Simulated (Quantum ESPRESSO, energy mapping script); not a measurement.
# Calculated records

**SrCo2As2: J from the energies of magnetic orders**

The structure is tetragonal, space group I4/mmm (No. 139). The conventional cell has a = 3.982 Å, b = 3.982 Å, c = 11.449 Å, α = 90.00°, β = 90.00°, γ = 90.00°. Sr has 8 As at 3.29 Å and 8 Co at 3.49 Å nearest. Co has 4 As at 2.30 Å and 4 Co at 2.82 Å and 4 Sr at 3.49 Å nearest. Nearest to As lie 4 Co at 2.30 Å and 4 Sr at 3.29 Å. Farther neighbours are not listed.

* method: PBE, GBRV potentials (and 1 further level or step)
* program: Quantum ESPRESSO 7.5 and energy mapping script 1
* settings of one run: cutoff 612.26 eV, 10×10×10 k-mesh, Fermi-Dirac occupations, smearing width 0.1 eV, collinear spin, GBRV 1.5 ultrasoft, starting moments 0 2 2 0 0 μB
* notes: The run is spin-polarised, with a total moment of 1.10 μB a cell. Level: PBE, Quantum ESPRESSO with GBRV potentials. The state is ferromagnetic; only a few collinear orders were tried. Couplings are for E = −Σ J e·e over ordered pairs of unit vectors. In the fitted orders moments change by up to 15 % against the parallel run of the same cell, so the mapping is rough. Orders that lost their signs are left out of the fit. Every order is gapless on its mesh at this level. In a metal exchange reaches farther, and a short model of fixed moments is less apt. With a near shell that the orders cannot separate, no temperature is given.
* lowest order tried: parallel
* largest fitted value (a combination of shells), Co–Co at 2.81 Å: 4.73 meV

Of the orders tried, SrCo2As2 prefers parallel moments under PBE, QE, GBRV. Orders that were not tried, spirals among them, may lie lower. The largest fitted value is 4.7 meV, at 2.81 Å. It is a combination of shells that these orders cannot split, so neither its size nor its sign can be laid on that pair alone.

Wall times in the study that this comes from, which may hold more runs than are used here (Quantum ESPRESSO's pw.x, SCF, PBE, spin-polarised, SrCo2As2, cutoff 612.3 eV), all on 4 MPI ranks of Arm Neoverse V1, shared host:

| atoms | k-mesh | runs | wall time |
| --- | --- | --- | --- |
| 5 | 10×10×10 | 2 | 5.1 to 5.2 min each |
| 10 | 7×7×7 | 3 | 12 to 13 min each |

[Hosts, paths, dates, database ids (printed as entryN), source tags and the programs' standing remarks are cut or masked in the printed files.]

[Where a cell is said to come from a database of computed structures, the database is the Materials Project.]
